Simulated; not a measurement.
# ZnS (F-43m):V_S, thermodynamic levels from a 54-atom cell

Charge states of V_S in ZnS (F-43m), set against the band edges. Model: a cell of 54 host atoms with 1 S taken out.

Main program and level: unnamed code; place-levels on r2SCAN runs: charge-transition levels and formation energies with image-charge correction and potential alignment at the atomic sites; PAW set soft_1.

### Step 1. The starting structure

The cell holds 53 atoms: 27 Zn and 26 S. Its edges and angles: a = 11.778 Å, b = 11.778 Å, c = 11.778 Å, α = 60.0°, β = 60.0°, γ = 60.0°. It derives from ZnS (space group F-43m). Nearest the centre at fractional (0.250, 0.583, 0.583): Zn28 at 2.40 Å, Zn34 at 2.40 Å, Zn16 at 2.40 Å, Zn32 at 2.40 Å, S25 at 3.93 Å, S21 at 3.93 Å, S15 at 3.93 Å, S13 at 3.93 Å.

The host's dielectric constants go in as inputs: 6.09 for the electrons alone, 9.21 with the ions, computed on the host (DFPT, PBEsol, on the r2SCAN cell), and a cell off the functional's own equilibrium shifts the ionic part.

The relaxed host is scaled by +3.0 % along all axes; the dielectric constants are those of the unstrained host.

The cell's shortest repeat is 11.8 Å.

### Step 2. Charge states

A transition level is the Fermi level at which two charge states cost the same, so each charge needs its own total energy, at its own relaxed structure.

Each atom starts 0.05 Å or so off its site in a random direction: a symmetric start keeps its symmetry, and would miss off-centre moves and Jahn–Teller distortions. Forces are taken at one point at (¼, ¼, ¼). The cell holds 1 electron more than the neutral one, with a uniform background that keeps it neutral on the whole. The electron count is odd, so at least one spin is unpaired; this run locks the moment at 1 μB.

The sampling was tested on the host first: at the k-points planned (1x1x1 shifted 0.25 0.25 0.25) its energy lies 0.043 eV an atom from the dense-mesh value, so the final energies take a denser sampling.

One of the inputs; charge, spin and start change from state to state.

Input file qm1_M1.relax/input.yaml:

```yaml
crystal:
  lattice:
    - [0.0, 8.32804819, 8.32804819]
    - [8.32804819, 0.0, 8.32804819]
    - [8.32804819, 8.32804819, 0.0]
  atoms:
    - { symbol: Zn, position: [0.0, 0.0, 0.0] }
    - { symbol: S, position: [0.25, 0.25, 0.25] }
[... 1 atom line left out ...]
    - { symbol: S, position: [0.25, 0.25, 0.58333333] }
[... 1 atom line left out ...]
    - { symbol: S, position: [0.25, 0.25, 0.91666667] }
    - { symbol: Zn, position: [0.0, 0.33333333, 0.0] }
    - { symbol: S, position: [0.25, 0.58333333, 0.25] }
[... 1 atom line left out ...]
    - { symbol: Zn, position: [0.0, 0.33333333, 0.66666667] }
    - { symbol: S, position: [0.25, 0.58333333, 0.91666667] }
[... 1 atom line left out ...]
    - { symbol: S, position: [0.25, 0.91666667, 0.25] }
[... 1 atom line left out ...]
    - { symbol: S, position: [0.25, 0.91666667, 0.58333333] }
    - { symbol: Zn, position: [0.0, 0.66666667, 0.66666667] }
[... 4 atom lines left out ...]
    - { symbol: S, position: [0.58333333, 0.25, 0.58333333] }
[... 3 atom lines left out ...]
    - { symbol: S, position: [0.58333333, 0.58333333, 0.25] }
[... 1 atom line left out ...]
    - { symbol: S, position: [0.58333333, 0.58333333, 0.58333333] }
    - { symbol: Zn, position: [0.33333333, 0.33333333, 0.66666667] }
[... 3 atom lines left out ...]
    - { symbol: Zn, position: [0.33333333, 0.66666667, 0.33333333] }
[... 1 atom line left out ...]
    - { symbol: Zn, position: [0.33333333, 0.66666667, 0.66666667] }
[... 10 atom lines left out ...]
    - { symbol: S, position: [0.91666667, 0.58333333, 0.58333333] }
    - { symbol: Zn, position: [0.66666667, 0.33333333, 0.66666667] }
    - { symbol: S, position: [0.91666667, 0.58333333, 0.91666667] }
[... 2 atom lines left out ...]
    - { symbol: Zn, position: [0.66666667, 0.66666667, 0.33333333] }
    - { symbol: S, position: [0.91666667, 0.91666667, 0.58333333] }
[... 1 atom line left out ...]
    - { symbol: S, position: [0.91666667, 0.91666667, 0.91666667] }
  host:
    repeats: [3, 3, 3]
    atoms:
      - { symbol: Zn, position: [0.0, 0.0, 0.0] }
      - { symbol: S, position: [0.75, 0.75, 0.75] }
total_charge: -1
basis:
  ecutwfc: 500
  xc_grid: 2
hamiltonian:
  xc: r2scan
  pseudopotentials: { kind: paw, paw: { folder: soft_1 } }
kpoints:
  mp_grid: { grid: [1, 1, 1], shift: [0.25, 0.25, 0.25] }
magnetization:
  spin_polarized: true
  initial_magnetization: 1
  spin_locking: { lock_magnetization: hard }
scf:
  occupations: { method: fixed }
  max_iter: 100
output:
  forces: true
  charged_corrections:
    epsilon: 6.09
    static_epsilon: 9.21
    defect_position: [0.25, 0.583333, 0.583333]
relax:
  f_tol: 0.02
  max_steps: 80
  random_displacement: { amplitude: 0.05, seed: 687 }
checkpoint:
  write: "../qm1_M1.relax.run"
  compress: false
  write_wavefunctions: true
  write_every: 100000
```

The run is started by

```console
> dft run input.yaml --threads 8 --pin off --max-ram 15073MiB --backend cpu --events-out ev --progress --plain --runs-dir out
```

Defect states can disperse in a cell of this size, so the energy is taken again at a 2×2×2 shifted mesh, on the relaxed structure.

The run of this state that the levels use, under r2SCAN:

Input file qm1_M1.point/input.yaml:

```yaml
crystal:
  checkpoint: "../qm1_M1.relax.run"
  host: checkpoint
total_charge: -1
basis:
  ecutwfc: 500
  xc_grid: 2
hamiltonian:
  xc: r2scan
  pseudopotentials: { kind: paw, paw: { folder: soft_1 } }
kpoints:
  mp_grid: { grid: [2, 2, 2], shift: [0.5, 0.5, 0.5] }
magnetization:
  spin_polarized: true
  initial_magnetization: 1
  spin_locking: { lock_magnetization: hard }
scf:
  occupations: { method: fermi_dirac, width: 0.01 }
  max_iter: 100
output:
  forces: true
  eigenvalues: true
  charged_corrections:
    epsilon: 6.09
    static_epsilon: 9.21
    defect_position: [0.25, 0.583333, 0.583333]
  eigenstates: { localisation: true }
  populations: true
  efg: {}
checkpoint:
  read: "../qm1_M1.relax.run"
  write: "../qm1_M1.point.run"
  compress: false
  write_wavefunctions: false
  write_every: 100000
```

Relaxations under r2SCAN at one point at (¼, ¼, ¼); times on 8 threads of Arm Neoverse V2, shared host:

| charge | moment (μB) | occupations | outcome | steps | largest displacement against the far atoms (Å) | time |
| --- | --- | --- | --- | --- | --- | --- |
| −1 | 1 | fixed | converged | 27 | 1.56 | 13 min |
| 0 | 0 | fixed | converged | 16 | 0.84 | 3.2 min |
| +1 | 1 | fixed | converged | 6 | 0.43 | 3.4 min |
| +2 | 0 | fixed | converged | 6 | 0.63 | 91 s |

Single points under r2SCAN at a 2×2×2 shifted mesh; times on 8 threads of Arm Neoverse V2, shared host:

```
charge  moment (μB)  occupations    outcome     time
    −1            1  fermi-dirac  converged  3.6 min
     0            0  fermi-dirac  converged  1.7 min
    +1            1  fermi-dirac  converged  4.1 min
    +2            0  fermi-dirac  converged     98 s
```

Distances (Å) from the ideal centre to the nearest atoms after relaxation with r2SCAN:

```
charge  moment (μB)       1.       2.       3.       4.      5.      6.
    −1            1  Zn 1.23  Zn 2.30  Zn 2.31  Zn 2.87  S 3.79  S 3.80
     0            0  Zn 1.82  Zn 2.04  Zn 2.84  Zn 2.92  S 3.77  S 3.88
    +1            1  Zn 2.70  Zn 2.71  Zn 2.71  Zn 2.84  S 3.93  S 3.93
    +2            0  Zn 3.03  Zn 3.03  Zn 3.04  Zn 3.04  S 3.94  S 3.94
```

### Step 3. Levels against the band edges, r2SCAN

A charged cell interacts with its images and the background, and its potential has another zero than the host's. place-levels removes the first by a point-charge model, screened by the static dielectric constant since the ions have relaxed around the charge, and the second by comparing potentials at atoms far from the defect.

The host is a run of the defect-free crystal in the same cutoffs, grids and k-points, so that basis and sampling errors cancel in part in the differences. The host is run in a cell of 2 atoms on a matching mesh. Its band edges are searched through the zone by a band path, so the gap is smaller than, or equal to, that on the mesh. Chemical potentials are energies per atom of S (S12 rings, Pnnm, not the stable S8 form), run with the same functional and cutoff.

Input file levels.point.yaml:

```yaml
host:
  run: host.point.run
states: [qm1_M1.point.run, q0.point.run, qp1_M1.point.run, qp2.point.run]
geometry_from:
  qm1_M1.point.run: qm1_M1.relax.run
  q0.point.run: q0.relax.run
  qp1_M1.point.run: qp1_M1.relax.run
  qp2.point.run: qp2.relax.run
  host.point.run: host.relax.run
chemical_potentials:
  S:
    energy: -905.804739
    dataset: "<sha256 of the dataset>"
epsilon: 6.09
static_epsilon: 9.21
vertical:
  - { from: qm1_M1.point.run, to: qm1_M1.point_neutral.run }
  - { from: qp1_M1.point.run, to: qp1_M1.point_neutral.run }
  - { from: qp2.point.run, to: qp2.point_neutral.run }
```

The run is started by

```console
> dft place-levels levels.point.yaml -- --threads 8 --pin off --max-ram 15073MiB
```

Numbers of over 12 decimals in the logs are rounded to 6 here.

Output:

```text
[... repeated set-up lines and file paths are left out, and long positions are rounded to six places ...]
(+2/+1) 2.088 eV above the valence edge, 0.209 eV under the conduction edge; not on the lower envelope
(+1/0) 1.440 eV above the valence edge, 0.857 eV under the conduction edge; not on the lower envelope
(0/-1) 2.711 eV above the valence edge, in the conduction band
(+2/0) 1.764 eV above the valence edge, 0.533 eV under the conduction edge: charges between them are lowest nowhere
formation energy of charge +2: +0.876 eV with the Fermi level at the valence edge
formation energy of charge +1: +2.963 eV with the Fermi level at the valence edge
formation energy of charge 0: +4.403 eV with the Fermi level at the valence edge
formation energy of charge -1: +7.114 eV with the Fermi level at the valence edge
vertical -1 to 0: no energy, since no alignment is typed
  the change from vertical[0].from (qm1_M1.point.run) to vertical[0].to (qm1_M1.point_neutral.run): by its potential at epsilon 6.09 it stands at 0.322 0.545 0.564, with an rms radius of about 1.5 Å (0.0 1.5 0.0 Å across the planes of the cell's vectors); [...]
vertical +1 to 0: no energy, since no alignment is typed
  the change from vertical[1].from (qp1_M1.point.run) to vertical[1].to (qp1_M1.point_neutral.run): by its potential at epsilon 6.09 it stands at 0.253 0.588 0.587, with an rms radius of about 2.0 Å (1.2 1.2 1.2 Å across the planes of the cell's vectors); [...]
vertical +2 to 0: no energy, since no alignment is typed
  the change from vertical[2].from (qp2.point.run) to vertical[2].to (qp2.point_neutral.run): by its potential at epsilon 6.09 it stands at 0.261 0.594 0.594, with an rms radius of about 3.7 Å (2.1 2.1 2.1 Å across the planes of the cell's vectors); [...]
  edges by r2scan, gap 2.297 eV; the host is sampled to repeats of 23.56 Å
  the defect's cells are sampled to repeats of 23.56 Å, like sampling
  charge +2: -113403.6034 eV with its correction of +0.334 eV, at epsilon 9.21, aligned at sites: -0.2634 eV, mean over 19 atomic sites at or beyond 5.89 Å from the host's site at [0.2501, 0.5834, 0.5834] by the defect at [0.2500, 0.5833, 0.5833], with [...]
  charge +1: -113397.0304 eV with its correction of -0.016 eV, at epsilon 9.21, aligned at sites: -0.2309 eV, mean over 19 atomic sites at or beyond 5.89 Å from the host's site at [0.2501, 0.5834, 0.5834] by the defect at [0.2500, 0.5833, 0.5833], with [...]
  charge 0: +0.000 eV for its dipole among its images, +0.052 omitted
  charge -1: -113383.9093 eV with its correction of +0.368 eV, at epsilon 9.21, aligned at sites: -0.1530 eV, mean over 19 atomic sites at or beyond 5.89 Å from the host's site at [0.2501, 0.5834, 0.5834] by the defect at [0.2500, 0.5833, 0.5833], with [...]
  of states[3] (qp2.point.run): it parts from the run at its places by a charge that spreads by about 2.1 Å along one vector (1.7 Å or more is wide), by its potential at epsilon 6.09, taken for that of held ions (one typed too small widens it), where the cell [...]
  of states[2] (qp1_M1.point.run): stability_check_not_made
  of states[1] (q0.point.run): the far atoms show a dipole or second moment of the defect's charge, for which the correction takes or leaves out 0.052 eV: further moments aren't read, and the relaxed atoms' own pattern can pass for one, so compare a larger [...]
  of states[0] (qm1_M1.point.run): the far atoms show a dipole or second moment of the defect's charge, for which the correction takes or leaves out 0.093 eV: further moments aren't read, and the relaxed atoms' own pattern can pass for one, so compare a [...]
  of vertical[0].from (qm1_M1.point.run): stability_check_not_made
  of vertical[1].from (qp1_M1.point.run): stability_check_not_made
  of vertical[2].from (qp2.point.run): it parts from the run at its places by a charge that spreads by about 2.1 Å along one vector (1.7 Å or more is wide), by its potential at epsilon 6.09, taken for that of held ions (one typed too small widens it), where [...]
  vertical[2].to (qp2.point_neutral.run): levels filled in part (TS 0.010 eV): its energy is of no whole electron's
```

Elapsed: 0.38 s, on 8 threads of Arm Neoverse V2, shared host.

Levels between the charges placed, in eV above the valence top:

```
        gap (eV)  (+2/+1)  (+1/0)  (0/−1)
r2SCAN      2.30     2.09    1.44    2.71
```

Corrections by state:

```csv
charge,moment (μB),image terms and alignment (eV),band filling (eV),ε used,"over the lowest of its charge, as the program ranks them, band filling apart (eV)"
+2,0.0,0.334,-,9.21,0.000
+1,1.0,-0.016,-,9.21,0.000
0,0.0,0.000,-,-,0.000
−1,1.0,0.368,-,9.21,0.000
```

The charged structures listed were also run neutral, and place-levels reads from each pair, by the potential or the spins, how wide the charge is by which they differ; that can be the carrier of either run.

| charge | rms radius (Å) | spread where it is widest against the cell (Å) | wide from (Å) | reading |
| --- | --- | --- | --- | --- |
| +2 | 3.7 | 2.15 | 1.67 | wide |
| +1 | 2.0 | 1.16 | 1.67 | narrow |
| −1 | 1.5 | 1.51 | 1.67 | narrow |

The neutral runs of these pairs need not share the spin of the lowest neutral state, and very wide values only mean spread over the cell.

From the program's caveats on the states, each cut to its opening words:

- charge +2: it parts from the run at its places by a charge that spreads by about 2.1 Å along one vector (1.7 Å or more is wide), by its potential at epsilon 6.09, taken [...]
- charge +2: its alignment with the host at atomic sites is doubtful: the mean over the far sites moves by -0.0927 eV from their farther parts to their nearer, more than [...]
- charge +1 (1 μB), −1 (1 μB): flagged: stability check not made
- charge 0: the far atoms show a dipole or second moment of the defect's charge, for which the correction takes or leaves out 0.052 eV: further moments aren't read, and [...]
- charge −1 (1 μB): the far atoms show a dipole or second moment of the defect's charge, for which the correction takes or leaves out 0.093 eV: further moments aren't read, and [...]

Chemical potentials of the elements' reference phases, run alike. Formation energy by charge state (elemental references; gap 2.30 eV):

| charge | at valence top (eV) | at conduction bottom (eV) | correction included (eV) |
| --- | --- | --- | --- |
| +2 | 0.88 | 5.47 | 0.33 |
| +1 | 2.96 | 5.26 | -0.02 |
| 0 | 4.40 | 4.40 | 0.00 |
| −1 | 7.11 | 4.82 | 0.37 |

(Fermi level (eV), lowest formation energy (eV)): (0.00, 0.88), (0.21, 1.29), (0.42, 1.71), (0.63, 2.13), (0.83, 2.54), (1.04, 2.96), (1.25, 3.38), (1.46, 3.80), (1.67, 4.22), (1.88, 4.40), (2.09, 4.40), (2.30, 4.40)

### Step 4. The same at the relaxations' own k-points

The relaxations' own energies give the levels at their sampling, for comparison.

Input file levels.relax_mesh.yaml:

```yaml
host:
  run: host.relax.run
states: [qm1_M1.relax.run, q0.relax.run, qp1_M1.relax.run, qp2.relax.run]
chemical_potentials:
  S:
    energy: -905.804739
    dataset: "<sha256 of the dataset>"
```

The run is started by

```console
> dft place-levels levels.relax_mesh.yaml -- --threads 8 --pin off --max-ram 15073MiB
```

Output:

```text
[...]
(0/-1) 2.719 eV above the valence edge, in the conduction band
[...]
formation energy of charge +2: +0.748 eV with the Fermi level at the valence edge
formation energy of charge +1: +2.532 eV with the Fermi level at the valence edge
formation energy of charge 0: +3.905 eV with the Fermi level at the valence edge
formation energy of charge -1: +6.624 eV with the Fermi level at the valence edge
  edges by r2scan, gap 2.280 eV; the host is sampled to repeats of 11.78 Å
[... the lines on each state left out ...]
```

Wall time 0.11 s (8 threads).

Levels between neighbouring charges, in eV above the valence top:

|  | gap (eV) | (+2/+1) | (+1/0) | (0/−1) |
| --- | --- | --- | --- | --- |
| one point at (¼, ¼, ¼) | 2.28 | 1.78 | 1.37 | 2.72 |
| a 2×2×2 shifted mesh | 2.30 | 2.09 | 1.44 | 2.71 |

Going from one point at (¼, ¼, ¼) to a 2×2×2 shifted mesh moves the levels that carry no band-filling term by up to 0.30 eV and formation energies against the elements by up to 0.50 eV.

### Step 5. Summary of results

```json
{"gap of the host": "2.30 eV (r2SCAN)", "level (plus 2/plus 1)": "2.09 eV above the valence top, not a change between lowest states", "level (plus 1/0)": "1.44 eV above the valence top, not a change between lowest states", "level (0/minus 1)": "2.71 eV above the valence top, past the conduction bottom", "level (plus 2/0)": "1.76 eV above the valence top", "lowest of the charges placed, just above the valence top (0.02 eV)": "+2", "lowest of the charges placed, just below the conduction bottom (0.02 eV)": "0", "lowest formation energy at mid-gap of the charges run, elemental references": "3.17 eV"}
```

What this shows: Of the charges placed (−1, 0, +1 and +2), the lowest changes at 1.76 eV (+2/0) above the valence top, in a gap of 2.30 eV. (+2/0) passes over charge +1, which lies 0.32 eV above the two there; a lower structure or spin state of it, if missed, would change that. Charges above +2 were not placed, so these runs say nothing of levels that involve them. States placed: +2 at 0 μB; +1 at 1 μB; 0 at 0 μB; −1 at 1 μB. Other spin states or structures, where not listed, weren't placed. Going from one point at (¼, ¼, ¼) to a 2×2×2 shifted mesh moves the levels that carry no band-filling term by up to 0.30 eV and formation energies against the elements by up to 0.50 eV. The program doubts the alignment of potentials for at least one state, a sign that the cell is small. What this leaves open: r2SCAN makes the gap too small and tends to spread out bound carriers; force components of up to 0.14 eV/Å remain in a run at the final settings.

[Logs are printed without paths, hosts, clocks, repeated set-up lines and the standing remarks that a program may print on its own settings, such as how far it seeks lower states.]

[Hosts, paths, dates, database ids (printed as entryN), source tags and the programs' standing remarks are cut or masked in the printed files.]

[Where a table of states has a column of steps, it counts the stored structures, which are thinned; the runs took as many ionic steps or more.]

[A defect's name tells the site on which it was built; relaxed atoms can leave that site.]

[For some hosts the program warned that the k-mesh of the response run may be too coarse for force constants and the static dielectric constant; such warnings are not shown here.]
